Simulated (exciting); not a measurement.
Consider NaAsF6, space group R-3.

```xyz
8
Lattice="2.5483 1.4713 4.7073 -2.5483 1.4713 4.7073 0.0000 -2.9425 4.7073" Properties=species:S:1:pos:R:3 pbc="T T T"
As    0.0000    0.0000    0.0000
Na    0.0000    0.0000    7.0609
F    -1.1261    1.4507    5.7157
F    -0.6933   -1.7005    5.7157
F     1.8193    0.2499    5.7157
F     1.1261   -1.4507    8.4062
F     0.6933    1.7005    8.4062
F    -1.8193   -0.2499    8.4062
```

Absorber: atom 1, with 6 F at 1.74 Å (octahedral, site symmetry -3). Method: exciting, all-electron LAPW+lo, LDA, exchange and screened direct term (singlet BSE), 3×3×3 shifted k points, 36 conduction bands, |G+q| up to 3 bohr⁻¹, full RPA screening with nempty = 67, Lorentzian half width 1.07 eV.

What does the As K spectrum look like, and is there a bound core exciton?

Bound core exciton? Undecided on this mesh: the first bright state (over 5 % of the brightest) lies at -0.08 eV from the Kohn–Sham onset and at -0.25 eV from the lowest bare transition of its own mesh; weaker or dark states reach down to -5.97 eV. Maxima (height): -0.1 eV (1.00).

Energy from the Kohn–Sham onset, core level to the lowest empty state found on the meshes used; Im ε in relative units:

```
E (eV)  Im ε
  -7.0  0.02
  -6.5  0.03
  -6.0  0.03
  -5.5  0.04
  -5.0  0.05
  -4.5  0.06
  -4.0  0.07
  -3.5  0.09
  -3.0  0.12
  -2.5  0.17
  -2.0  0.24
  -1.5  0.37
  -1.0  0.58
  -0.5  0.87
   0.0  0.99
   0.5  0.78
   1.0  0.51
   1.5  0.34
   2.0  0.24
   2.5  0.19
   3.0  0.17
   3.5  0.15
   4.0  0.13
   4.5  0.11
   5.0  0.10
   5.5  0.09
   6.0  0.08
   6.5  0.07
   7.0  0.06
   7.5  0.06
   8.0  0.05
   8.5  0.05
   9.0  0.05
   9.5  0.05
  10.0  0.05
  10.5  0.05
  11.0  0.05
  11.5  0.05
  12.0  0.05
  12.5  0.06
  13.0  0.06
  13.5  0.06
  14.0  0.06
  14.5  0.06
  15.0  0.05
  15.5  0.05
  16.0  0.05
  16.5  0.05
  17.0  0.05
  17.5  0.05
  18.0  0.05
  18.5  0.05
  19.0  0.05
  19.5  0.05
  20.0  0.05
  20.5  0.04
  21.0  0.04
```

A mesh of 27 points doesn't converge binding energies, and fine structure above the first lines is partly noise of the mesh. Exchange and the short-range direct term aren't converged in the kernel cutoff. The zero comes from the unshifted 3×3×3 ground-state mesh; it is exact only where the band minimum lies on that mesh. The structure is a Materials Project entry, computed there, and may be a hypothetical form.

Wall times in the study that this comes from, which may hold more runs than are used here (exciting, LDA, LAPW, NaAsF6, 8 atoms, k-mesh 3×3×3), all on 4 MPI ranks of Intel Xeon at 2.70GHz, shared host:

| run | empty bands | runs | wall time |
| --- | --- | --- | --- |
| SCF | – | 2 | 2.3 to 3.5 min each |
| core-level BSE | 36 | 1 | 38 min |

Each time is that of one step. Some steps read the files of earlier runs, which need not all be listed here.

[Banner, clock and machine lines of the logs are left out without a mark of their own.]

[Logs are printed without paths, hosts, clocks, repeated set-up lines and the standing remarks that a program may print on its own settings, such as how far it seeks lower states.]

[Hosts, paths, dates, database ids (printed as entryN), source tags and the programs' standing remarks are cut or masked in the printed files.]
